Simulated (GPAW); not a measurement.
# RbCl (Pm-3m): G0W0 with GPAW, start to end

How does a plane-wave GW calculation on RbCl (Pm-3m) run from the first input to the gap?

Calculated with GPAW 26.7.0; LDA and many-body steps on it, plane waves.

## (1) The starting structure

The structure is cubic, space group Pm-3m (No. 221). The conventional cell has a = 3.936 Å, b = 3.936 Å, c = 3.936 Å, α = 90.00°, β = 90.00°, γ = 90.00°. Nearest to Rb lie 8 Cl at 3.41 Å. Nearest to Cl lie 8 Rb at 3.41 Å. Farther neighbours and most contacts between anions are not listed.

As a file:

```cif
data_structure
_symmetry_space_group_name_H-M 'Pm-3m'
_symmetry_Int_Tables_number 221
_cell_length_a 3.9360
_cell_length_b 3.9360
_cell_length_c 3.9360
_cell_angle_alpha 90.000
_cell_angle_beta 90.000
_cell_angle_gamma 90.000
_cell_volume 60.98
loop_
_atom_site_label
_atom_site_type_symbol
_atom_site_symmetry_multiplicity
_atom_site_Wyckoff_symbol
_atom_site_fract_x
_atom_site_fract_y
_atom_site_fract_z
_atom_site_occupancy
Rb1 Rb 1 a 0.00000 0.00000 0.00000 1
Cl1 Cl 1 b 0.50000 0.50000 0.50000 1
```

The cell and positions are those that the Materials Project relaxed with its own functionals (PBE, PBE+U or r2SCAN), kept fixed. This is not the form that RbCl usually takes at ambient conditions.

## (2) Ground state

This step: GPAW 26.7.0; DFT, LDA, plane waves, PAW.

The ground-state density comes first.

Contents of run.py:

```python
import json
import numpy as np
from gpaw.mpi import world
from ase import Atoms
from gpaw import GPAW, PW, FermiDirac

atoms = Atoms(['Rb', 'Cl'],
    cell=[[3.9359705100, 0.0000000000, 0.0000000000],
      [0.0000000000, 3.9359705100, 0.0000000000],
      [0.0000000000, 0.0000000000, 3.9359705100]],
    scaled_positions=[[0.0000000000, 0.0000000000, 0.0000000000],
      [0.5000000000, 0.5000000000, 0.5000000000]],
    pbc=(True, True, True))
calc = GPAW(mode=PW(450),
    xc='LDA',
    kpts={'size': (6, 6, 6), 'gamma': True},
    occupations=FermiDirac(0.001),
    nbands=-7,
    convergence={'density': 1e-6, 'bands': -3},
    maxiter=100,
    txt='gs.txt')
atoms.calc = calc
res = {'energy': atoms.get_potential_energy()}
kpts = calc.get_ibz_k_points()
res['kpts'] = kpts
res['eigenvalues'] = [calc.get_eigenvalues(kpt=k) for k in range(len(kpts))]
res['n_electrons'] = calc.get_number_of_electrons()
calc.write('gs.gpw')

if world.rank == 0:
    with open('result.json', 'w') as f:
        json.dump(res, f, default=lambda x: x.tolist())
```

On the command line:

```console
> mpirun -n 4 gpaw python run.py
```

Numbers of over 12 decimals in the logs are rounded to 6 here.

Log:

```text
__  _  _
 | _ |_)|_||  |
 |__||  | ||/\| - 26.7.0

Input parameters:
  mode=PW(ecut=450.000000),
  convergence={'density': 1e-06, 'bands': -3},
  kpts=MonkhorstPack(size=(6, 6, 6), gamma=True),
  maxiter=100,
  nbands=-7,
  occupations=Occupations(name='fermi-dirac', width=0.001, fixmagmom=False),
  xc=XC(name='LDA')
  [... matrices ...]
Diagonalizing LCAO Hamiltonian
Converting LCAO to pw mode
   .---------.
  /|         |
 * |         |
 | |         |
 | |   Cl    |
 | .---------.
 |/         /
 Rb--------*

Atoms  # Å, Bohr magnetons
|   | symbol |        x |        y |        z |    initial magnetic moments |
| 0 |     Rb | 0.000000 | 0.000000 | 0.000000 | ( 0.0000,  0.0000,  0.0000) |
| 1 |     Cl | 1.967985 | 1.967985 | 1.967985 | ( 0.0000,  0.0000,  0.0000) |

Unit cell  # Å
| periodic |        x |        y |        z |  lengths |    angles |
|      yes | 3.935971 | 0.000000 | 0.000000 | 3.935971 | 90.000000 |
|      yes | 0.000000 | 3.935971 | 0.000000 | 3.935971 | 90.000000 |
|      yes | 0.000000 | 0.000000 | 3.935971 | 3.935971 | 90.000000 |

Number of symmetries: 48
Symmetry operations  # r_c * U_cc + t_c -> r_c
|    | kind |            matrix            |
|  0 |  E   |  1, 0, 0,  0, 1, 0,  0, 0, 1 |
|  1 |  σ   |  1, 0, 0,  0, 1, 0,  0, 0,-1 |
|  2 |  σ   |  1, 0, 0,  0, 0, 1,  0, 1, 0 |
|  3 |  C4  |  1, 0, 0,  0, 0, 1,  0,-1, 0 |
|  4 |  C4  |  1, 0, 0,  0, 0,-1,  0, 1, 0 |
|  5 |  σ   |  1, 0, 0,  0, 0,-1,  0,-1, 0 |
|  6 |  σ   |  1, 0, 0,  0,-1, 0,  0, 0, 1 |
|  7 |  C2  |  1, 0, 0,  0,-1, 0,  0, 0,-1 |
|  8 |  σ   |  0, 1, 0,  1, 0, 0,  0, 0, 1 |
|  9 |  C2  |  0, 1, 0,  1, 0, 0,  0, 0,-1 |
| 10 |  C3  |  0, 1, 0,  0, 0, 1,  1, 0, 0 |
| 11 |  S6  |  0, 1, 0,  0, 0, 1, -1, 0, 0 |
| 12 |  S6  |  0, 1, 0,  0, 0,-1,  1, 0, 0 |
| 13 |  C3  |  0, 1, 0,  0, 0,-1, -1, 0, 0 |
| 14 |  C4  |  0, 1, 0, -1, 0, 0,  0, 0, 1 |
| 15 |  S4  |  0, 1, 0, -1, 0, 0,  0, 0,-1 |
| 16 |  C3  |  0, 0, 1,  1, 0, 0,  0, 1, 0 |
| 17 |  S6  |  0, 0, 1,  1, 0, 0,  0,-1, 0 |
| 18 |  σ   |  0, 0, 1,  0, 1, 0,  1, 0, 0 |
| 19 |  C4  |  0, 0, 1,  0, 1, 0, -1, 0, 0 |
| 20 |  C2  |  0, 0, 1,  0,-1, 0,  1, 0, 0 |
| 21 |  S4  |  0, 0, 1,  0,-1, 0, -1, 0, 0 |
| 22 |  S6  |  0, 0, 1, -1, 0, 0,  0, 1, 0 |
| 23 |  C3  |  0, 0, 1, -1, 0, 0,  0,-1, 0 |
| 24 |  S6  |  0, 0,-1,  1, 0, 0,  0, 1, 0 |
| 25 |  C3  |  0, 0,-1,  1, 0, 0,  0,-1, 0 |
| 26 |  C4  |  0, 0,-1,  0, 1, 0,  1, 0, 0 |
| 27 |  σ   |  0, 0,-1,  0, 1, 0, -1, 0, 0 |
| 28 |  S4  |  0, 0,-1,  0,-1, 0,  1, 0, 0 |
| 29 |  C2  |  0, 0,-1,  0,-1, 0, -1, 0, 0 |
| 30 |  C3  |  0, 0,-1, -1, 0, 0,  0, 1, 0 |
| 31 |  S6  |  0, 0,-1, -1, 0, 0,  0,-1, 0 |
| 32 |  C4  |  0,-1, 0,  1, 0, 0,  0, 0, 1 |
| 33 |  S4  |  0,-1, 0,  1, 0, 0,  0, 0,-1 |
| 34 |  S6  |  0,-1, 0,  0, 0, 1,  1, 0, 0 |
| 35 |  C3  |  0,-1, 0,  0, 0, 1, -1, 0, 0 |
| 36 |  C3  |  0,-1, 0,  0, 0,-1,  1, 0, 0 |
| 37 |  S6  |  0,-1, 0,  0, 0,-1, -1, 0, 0 |
| 38 |  σ   |  0,-1, 0, -1, 0, 0,  0, 0, 1 |
| 39 |  C2  |  0,-1, 0, -1, 0, 0,  0, 0,-1 |
| 40 |  σ   | -1, 0, 0,  0, 1, 0,  0, 0, 1 |
| 41 |  C2  | -1, 0, 0,  0, 1, 0,  0, 0,-1 |
| 42 |  C2  | -1, 0, 0,  0, 0, 1,  0, 1, 0 |
| 43 |  S4  | -1, 0, 0,  0, 0, 1,  0,-1, 0 |
| 44 |  S4  | -1, 0, 0,  0, 0,-1,  0, 1, 0 |
| 45 |  C2  | -1, 0, 0,  0, 0,-1,  0,-1, 0 |
| 46 |  C2  | -1, 0, 0,  0,-1, 0,  0, 0, 1 |
| 47 |  i   | -1, 0, 0,  0,-1, 0,  0, 0,-1 |

BZ-sampling:
  Number of BZ points: 216
  Number of IBZ points: 20

  Monkhorst-Pack size: [6, 6, 6]
  Monkhorst-Pack shift: [0.083333, 0.083333, 0.083333]

K-points  # in reciprocal-cell coordinates
|     |                                coordinates |     weight |
|   0 | (  0.00000000,   0.00000000,   0.00000000) | 0.00462963 |
|   1 | (  0.16666667,   0.00000000,   0.00000000) | 0.02777778 |
|   2 | (  0.16666667,   0.16666667,   0.00000000) | 0.05555556 |
|   3 | (  0.16666667,   0.16666667,   0.16666667) | 0.03703704 |
|   4 | (  0.33333333,   0.00000000,   0.00000000) | 0.02777778 |
|   5 | (  0.33333333,   0.16666667,   0.00000000) | 0.11111111 |
|   6 | (  0.33333333,   0.16666667,   0.16666667) | 0.11111111 |
|   7 | (  0.33333333,   0.33333333,   0.00000000) | 0.05555556 |
|   8 | (  0.33333333,   0.33333333,   0.16666667) | 0.11111111 |
|   9 | (  0.33333333,   0.33333333,   0.33333333) | 0.03703704 |
| ... |                                            |            |
|  19 | (  0.50000000,   0.50000000,   0.50000000) | 0.00462963 |

Plane wave coefficients: 1357
Cutoff: 450.000000 eV

Spin-components: 1 (collinear spins)
Bands:           15
Projectors:      10
Spin-degeneracy: 2
Datatype:        complex128

  Storage: CPU
  Wave functions: 6_513_600 bytes (1_628_400 per core)
  Projectors: 9_119_040 bytes (2_279_760 per core)
  [... matrices ...]
Parallelization:
  kpt:    4
  domain: 1
  band:   1

Density:
  Valence electrons: 16.0
  Components: 1
  Grid points: [20 20 20]
  Charge: 0.0  # |e|

Potential:
  Grid points: [20 20 20]

species:
  Rb:
    name:    Rubidium
    Z:       37.0
    valence: 9
    core:    28
    charge:  0.0  # [|e|]
    compensation charges:
      type: gauss
      rc: 0.38  # [Å]
      lmax: 2
    cutoffs:
      filter: 2.43  # [Å]
      core: 1.99  # [Å]
    projectors
    | kind |    occ | energy [eV] | rcut [Å] |
    |   4s |  2.000 |     -31.956 |    1.376 |
    |   5s |  1.000 |      -2.362 |    1.376 |
    |   4p |  6.000 |     -16.035 |    1.270 |
    |    p |        |      11.177 |    1.270 |
    |    d |        |       0.000 |    1.217 |

    Using partial waves for Rb as LCAO basis

  Cl:
    name:    Chlorine
    Z:       17.0
    valence: 7
    core:    10
    charge:  0.0  # [|e|]
    compensation charges:
      type: gauss
      rc: 0.25  # [Å]
      lmax: 2
    cutoffs:
      filter: 1.40  # [Å]
      core: 1.49  # [Å]
    projectors
    | kind |    occ | energy [eV] | rcut [Å] |
    |   3s |  2.000 |     -20.688 |    0.794 |
    |   3p |  5.000 |      -8.701 |    0.794 |
    |    s |        |       6.523 |    0.794 |
    |    p |        |      18.511 |    0.794 |
    |    d |        |       0.000 |    0.794 |

    Using partial waves for Cl as LCAO basis

Reference energy: -93525.886344  # eV

eigensolver:
  PPCG
  Converge bands: -3
  niter=2

density mixing:
  MSR1-Mixer
  Pratt-step length: 0.05
  Maximum mixing coefficient: 0.75
  Old densities: 10
  SVD Regularization: 0.005
  Good broyden scale: 1.0
  Trust region scale: 1.0
  Backstep threshold: 4.0
  History deletion threshold: 6.0
  Fourier metric: weight=20.0, sigma=0.015

occupation numbers:
  Fermi-Dirac:
    width: 0.0010  # eV

poisson solver:
  ecut: 3600.000000  # eV

xc functional:
  name: None

Initialization done in: 1.011 s

convergence criteria:
- Maximum integral of absolute [dens]ity change: 1e-06 electrons / valence electron
- Maximum [total energy] change in last 3 cyles: 0.0005 eV / valence electron
- Maximum integral of absolute [eigenst]ate change: 4e-08 eV^2 / valence electron
maximum number of iterations: 100

SCF iterations
|iter     |     time |      energy | eigst |  dens |
|iter:   1|  |   -7.439687 | +1.46 |       |
|iter:   2|  |   -7.390089 | +0.35 | -1.31 |
|iter:   3|  |   -7.176238 | -0.53 | -1.34 |
|iter:   4|  |   -7.171726 | -1.41 | -1.78 |
|iter:   5|  |   -7.171305c| -2.14 | -2.20 |
|iter:   6|  |   -7.171313c| -3.56 | -2.96 |
|iter:   7|  |   -7.171315c| -4.92 | -3.53 |
|iter:   8|  |   -7.171315c| -5.88 | -4.48 |
|iter:   9|  |   -7.171315c| -5.00 | -5.47 |
|iter:  10|  |   -7.171315c| -5.26 | -5.89 |
|iter:  11|  |   -7.171315c| -6.00 | -7.18c|
|iter:  12|  |   -7.171315c| -6.69 | -7.60c|
|iter:  13|  |   -7.171315c| -7.61c| -8.01c|

Converged in 13 steps
SCF loop duration: 1.600 s (0.123 s/step)
Energy contributions relative to reference atoms: (reference = -93525.886344)
  [... matrices ...]
Energy contributions:
  Kinetic:           4.961422
  Coulomb:          -4.918770
  Zero:             -0.026492
  External:          0.000000
  Xc:               -7.187474
  Entropy:          -0.000000
  Spinorbit:         0.000000
  ----------------------------
  Free energy:      -7.171315
  Extrapolated:     -7.171315

dipole moment: (-14.976997, -14.976997, -14.976997)  # |e|*Ang

Fermi level: 2.816
Eigenvalues  # (at kpt = [0.000, 0.000, 0.000])
| band index |      eig [eV] | occ [0-2] |
|          0 |       -23.560 |     2.000 |
|          1 |       -11.415 |     2.000 |
|          2 |        -7.486 |     2.000 |
|          3 |        -7.486 |     2.000 |
|          4 |        -7.486 |     2.000 |
|          5 |         0.812 |     2.000 |
|          6 |         0.812 |     2.000 |
|          7 |         0.812 |     2.000 |
|          8 |         5.436 |     0.000 |
|          9 |         6.837 |     0.000 |
|         10 |         6.837 |     0.000 |
|         11 |        11.745 |     0.000 |
|         12 |        11.745 |     0.000 |
|         13 |        11.745 |     0.000 |
|         14 |        14.602 |     0.000 |

Gap: 4.527 eV
Transition (v -> c):
  (s=0, k=16, n=7, [0.50, 0.50, 0.00]) -> (s=0, k=0, n=8, [0.00, 0.00, 0.00])
Direct/indirect transitions are different
Direct gap: 4.624 eV
Transition at: (s=0, k=0, n=7, [0.00, 0.00, 0.00])
# Writing to gs.gpw (mode='')
  [... matrices ...]
```

Elapsed: 4.4 s, on 4 MPI ranks of Arm Neoverse V1, shared host; peak memory 0.58 GiB; 17 s of CPU time.

Numbers from this step:

* total energy: -7.171 eV
* gap: 4.527 eV
* k of the valence top: 0.5, 0.5, 0
* k of the conduction bottom: 0, 0, 0
* least direct gap: 4.624 eV

The gap is indirect, with the least direct gap 0.10 eV higher.

## (3) Empty states on the mesh, 4×4×4 mesh, 401 bands

The sums over transitions need many empty states on a uniform mesh; this step solves for them.

Contents of run.py:

```python
import json
import numpy as np
from gpaw.mpi import world
from gpaw import GPAW

calc = GPAW('gs.gpw').fixed_density(kpts={'size': (4, 4, 4), 'gamma': True},
    parallel={'domain': 1, 'band': 1},
    txt='nscf.txt')
calc.diagonalize_full_hamiltonian(nbands=401)
calc.write('full.gpw', mode='all')
res = {}
kpts = calc.get_ibz_k_points()
res['kpts'] = kpts
res['eigenvalues'] = [calc.get_eigenvalues(kpt=k) for k in range(len(kpts))]
res['n_electrons'] = calc.get_number_of_electrons()

if world.rank == 0:
    with open('result.json', 'w') as f:
        json.dump(res, f, default=lambda x: x.tolist())
```

On the command line:

```console
> mpirun -n 4 gpaw python run.py
```

Log:

```text
Diagonalizing LCAO Hamiltonian
Converting LCAO to pw mode
convergence criteria:
- Maximum integral of absolute [eigenst]ate change: 4e-08 eV^2 / valence electron
maximum number of iterations: 100

SCF iterations
|iter     |     time |      energy | eigst |  dens |
|iter:   1|  |             | +1.49 |       |
|iter:   2|  |             | +0.21 |       |
|iter:   3|  |             | -0.10 |       |
[...]
|iter:   8|  |             | -5.84 |       |
|iter:   9|  |             | -6.88 |       |
|iter:  10|  |             | -7.61c|       |
SCF steps: 10
  __  _  _
 | _ |_)|_||  |
 |__||  | ||/\| - 26.7.0

Input parameters:
  mode=PW(ecut=450.000000),
  convergence={'density': 1e-06, 'bands': -3},
  gpts=array([20, 20, 20]),
  kpts=MonkhorstPack(size=(4, 4, 4), gamma=True),
  maxiter=100,
  nbands=15,
  occupations=Occupations(name='fermi-dirac', width=0.001, fixmagmom=False),
  parallel={'domain': 1, 'band': 1},
  xc=XC(name='LDA')
Matrix size: 1357x1357
# Writing to full.gpw (mode='all')
  [... matrices ...]

timing:  # [seconds]
  Total: 8.843  # ━━━━━━━━━━━━━━━━━━━━━━━━━━━━━━━━━━━━━━━━━━━━━━━━━━━━━━━━━━━
```

It took 13 s on 4 MPI ranks; peak memory 1.2 GiB.

Numbers from this step:

- gap: 4.527 eV
- k of the valence top: 0.5, 0.5, 0
- k of the conduction bottom: 0, 0, 0
- least direct gap: 4.624 eV
- k points computed: 10
- lowest point of the top converged band, above the valence top: 191.7116 eV

On this mesh the gap is 4.527 eV.

## (4) Screening and self-energy, 4×4×4 mesh, 182 bands, screening to 120 eV

Now the one-shot GW correction: screening in the RPA, then the self-energy of the levels asked for.

This step: G0W0 on LDA, plane waves, PAW.

Contents of run.py:

```python
import json
import numpy as np
from gpaw.mpi import world
from gpaw.response.g0w0 import G0W0

gw = G0W0('full.gpw',
    filename='gw',
    kpts=[0, 7],
    bands=(6, 10),
    ecut=120,
    nbands=182,
    integrate_gamma='WS',
    ppa=True)
gw.calculate()
res = {mode: {k: v for k, v in r.items() if k != 'sigma_eskwn'}
       for mode, r in gw.all_results.items()}

if world.rank == 0:
    with open('result.json', 'w') as f:
        json.dump(res, f, default=lambda x: x.tolist())
```

On the command line:

```console
> mpirun -n 4 gpaw python run.py
```

Log:

```text
Using integrator: PointIntegrator
FrequencyGridDescriptor(from 0.000+0.000j to 0.000+27.211j eV, 2 points)
Nonperiodic BCs:  [False False False]
Using integrator: PointIntegrator
FrequencyGridDescriptor(from 0.000+0.000j to 0.000+27.211j eV, 2 points)
Nonperiodic BCs:  [False False False]
  ___  _ _ _
 |   || | | |
 | | || | | |
 |__ ||_____|
 |___|

BZ k-points: Symmetries present (total): 48

  [... matrices ...]
64 k-points: 4 x 4 x 4 Monkhorst-Pack grid + [1/8,1/8,1/8]
10 k-points in the irreducible part of the Brillouin zone
       k-points in crystal coordinates                weights
   0:     0.00000000    0.00000000    0.00000000          1/64
   1:     0.25000000    0.00000000    0.00000000          6/64
   2:     0.25000000    0.25000000    0.00000000         12/64
   3:     0.25000000    0.25000000    0.25000000          8/64
   4:     0.50000000    0.00000000    0.00000000          3/64
   5:     0.50000000    0.25000000    0.00000000         12/64
   6:     0.50000000    0.25000000    0.25000000         12/64
   7:     0.50000000    0.50000000    0.00000000          3/64
   8:     0.50000000    0.50000000    0.25000000          6/64
   9:     0.50000000    0.50000000    0.50000000          1/64

Distributing spins, k-points and bands (1 x 2 x 4) over 4 processes
Number of blocks: 1

Quasi particle states:
k-points (IBZ indices): [0, 7]
Band range: (6, 10)
  [... matrices ...]
Computational parameters:
Plane wave cut-off: 120 eV
Number of bands: 182
Coulomb cutoff: None
Broadening: 0.1 eV

fxc modes: GW
Kernel: RPA
Using Godby-Needs plasmon-pole approximation:
  Fitting energy: i*E0, E0 = 1.000 Hartree
Summing all q:

Calculating screened Coulomb potential
No Coulomb truncation
FrequencyGridDescriptor(from 0.000+0.000j to 0.000+27.211j eV, 2 points)
Removing empty qpoint cache files...

Calculating chi0 body with:
    Ground state adapter containing:
    Number of spins: 1
    Number of kpoints: 64
    Number of irreducible kpoints: 10
    Number of completely occupied states: 8
    Number of partially occupied states: 8
    Occupied states memory: 0.9765625 M / cpu

    Linear response parametrization:
    q_c: [0.0, 0.0, 0.0]
    Number of frequency points: 2
    Planewave cutoff: 120.0
    Number of bands: 182
    Number of planewaves: 179
    Broadening (eta): 1e-06
    comm.size: 4
    kncomm.size: 4
    blockcomm.size: 1

    Memory estimate of potentially large arrays:
        chi0_wGG: 0.977814 M / cpu
Integrating chi0 body.

Symmetries of q_c:
    Direct symmetries (Uq -> q): 48
    Indirect symmetries (TUq -> q): 0
In total 48 allowed symmetries.

  [... matrices ...]
10 groups of equivalent kpoints. 84.375% reduction.

Integral kind: response function
Integrating chi0 head and wings.

Symmetries of q_c:
    Direct symmetries (Uq -> q): 48
    Indirect symmetries (TUq -> q): 0
In total 48 allowed symmetries.

  [... matrices ...]
10 groups of equivalent kpoints. 84.375% reduction.

Integral kind: response function wings

Calculating chi0 body with:
    Ground state adapter containing:
    Number of spins: 1
    Number of kpoints: 64
    Number of irreducible kpoints: 10
    Number of completely occupied states: 8
    Number of partially occupied states: 8
    Occupied states memory: 0.9765625 M / cpu

    Linear response parametrization:
[... the further q-points ...]

Results:
f:      Occupation numbers
eps:     KS-eigenvalues [eV]
vxc:     KS vxc [eV]
exx:     Exact exchange [eV]
sigma:   Self-energies [eV]
dsigma:  Self-energy derivatives
Z:       Renormalization factors
qp:      QP-energies [eV]

k-point 0 (0): (0.000, 0.000, 0.000)                GW
band       f     eps     vxc     exx   sigma  dsigma       Z      qp
                                                                   GW
   6   1.000   0.812 -16.614 -20.778   2.143  -0.270   0.787  -0.779
   7   1.000   0.812 -16.614 -20.778   2.143  -0.270   0.787  -0.779
   8   0.000   5.436 -10.061  -5.418  -3.237  -0.154   0.866   6.653
   9   0.000   6.837  -8.746  -3.985  -3.179  -0.149   0.870   8.212

k-point 1 (7): (0.500, 0.500, 0.000)                GW
band       f     eps     vxc     exx   sigma  dsigma       Z      qp
                                                                   GW
   6   1.000   0.044 -15.788 -20.183   2.290  -0.286   0.778  -1.594
   7   1.000   0.909 -16.642 -20.804   2.137  -0.269   0.788  -0.687
   8   0.000   6.747  -9.054  -4.252  -3.244  -0.152   0.868   8.101
   9   0.000   7.548  -9.753  -4.853  -3.238  -0.159   0.863   8.982
```

Elapsed: 43 s, on 4 MPI ranks; peak memory 1.1 GiB; 2.8 min of CPU time.

This step gave:

| Item | Value |
| --- | --- |
| G0W0 gap on the points computed | 7.340 eV |
| least direct G0W0 gap on the computed points | 7.432 eV |
| Z at the valence top | 0.7881 |
| Z at the conduction bottom | 0.8662 |
| starting gap on the mesh | 4.527 eV |
| k of the valence top | 0.5, 0.5, 0 |
| k of the conduction bottom | 0, 0, 0 |

The gap on the mesh goes from 4.53 eV to 7.34 eV, a correction of +2.81 eV.

Limits: finite bands, cutoff and mesh; no spin-orbit coupling; coarse k mesh. v1 is the top filled band, c1 the lowest empty one. The levels before and after the correction (eV, zero at the valence-band top of each column):

```tsv
	conduction bottom	valence top
Kohn-Sham	4.53	0.00
G0W0	7.34	0.00
```

```tsv
	level	energy (eV)
Kohn-Sham	Γ v2-v1	-0.097
Kohn-Sham	Γ c1	4.527
Kohn-Sham	Γ c2	5.927
Kohn-Sham	(0.5 0.5 0) v2	-0.865
Kohn-Sham	(0.5 0.5 0) v1	0.000
Kohn-Sham	(0.5 0.5 0) c1	5.838
Kohn-Sham	(0.5 0.5 0) c2	6.639
G0W0	Γ v2-v1	-0.092
G0W0	Γ c1	7.340
G0W0	Γ c2	8.899
G0W0	(0.5 0.5 0) v2	-0.907
G0W0	(0.5 0.5 0) v1	0.000
G0W0	(0.5 0.5 0) c1	8.788
G0W0	(0.5 0.5 0) c2	9.669
```

## (5) Where the time went

Times are wall times on 4 MPI ranks of Arm Neoverse V1, shared host, good to a factor of about two.

```tsv
step	time	share	memory (GiB)
ground state	4.4 s	7 %	0.58
empty states on the mesh	13 s	21 %	1.2
screening and self-energy	43 s	72 %	1.1
```

## (6) Outcome

| Item | Value |
| --- | --- |
| LDA gap | 4.53 eV, indirect |
| G0W0 gap on the mesh | 7.34 eV |
| GW settings | 4×4×4 mesh, 182 bands, screening to 120 eV, Godby-Needs plasmon pole |
| known limits | not at the basis limit; no spin-orbit coupling; coarse k mesh |

What this shows: G0W0 moves the gap on the mesh from 4.53 eV to 7.34 eV (+2.81 eV), with Z of 0.79 and 0.87 at the edges. Only 2 of the mesh's irreducible points were corrected, so a valley elsewhere could overtake. The dearest step here is «screening and self-energy». Bands and cutoff are finite, so the gap is not at the basis limit. The miss can reach some tenths of an eV and take either sign; the mesh is an error of its own. These stock PAW sets were not made for GW. In the G0W0 run levels were corrected at 2 k points alone, so a gap called «on the mesh» is the least over those, and an edge elsewhere would be missed. The 4×4×4 mesh is coarse for this cell, which bears on the long-range parts of exchange and screening. The many-body steps are scalar-relativistic: spin-orbit coupling is not in them.

[Paths, hosts, dates, memory and timing lines, banners, echoed tables and standing remarks are left out of the program output.]

[Logs are printed without paths, hosts, clocks, repeated set-up lines and the standing remarks that a program may print on its own settings, such as how far it seeks lower states.]

[Runs of the session that timed out or met a known fault of the program may be left out.]

[Hosts, paths, dates, database ids (printed as entryN), source tags and the programs' standing remarks are cut or masked in the printed files.]
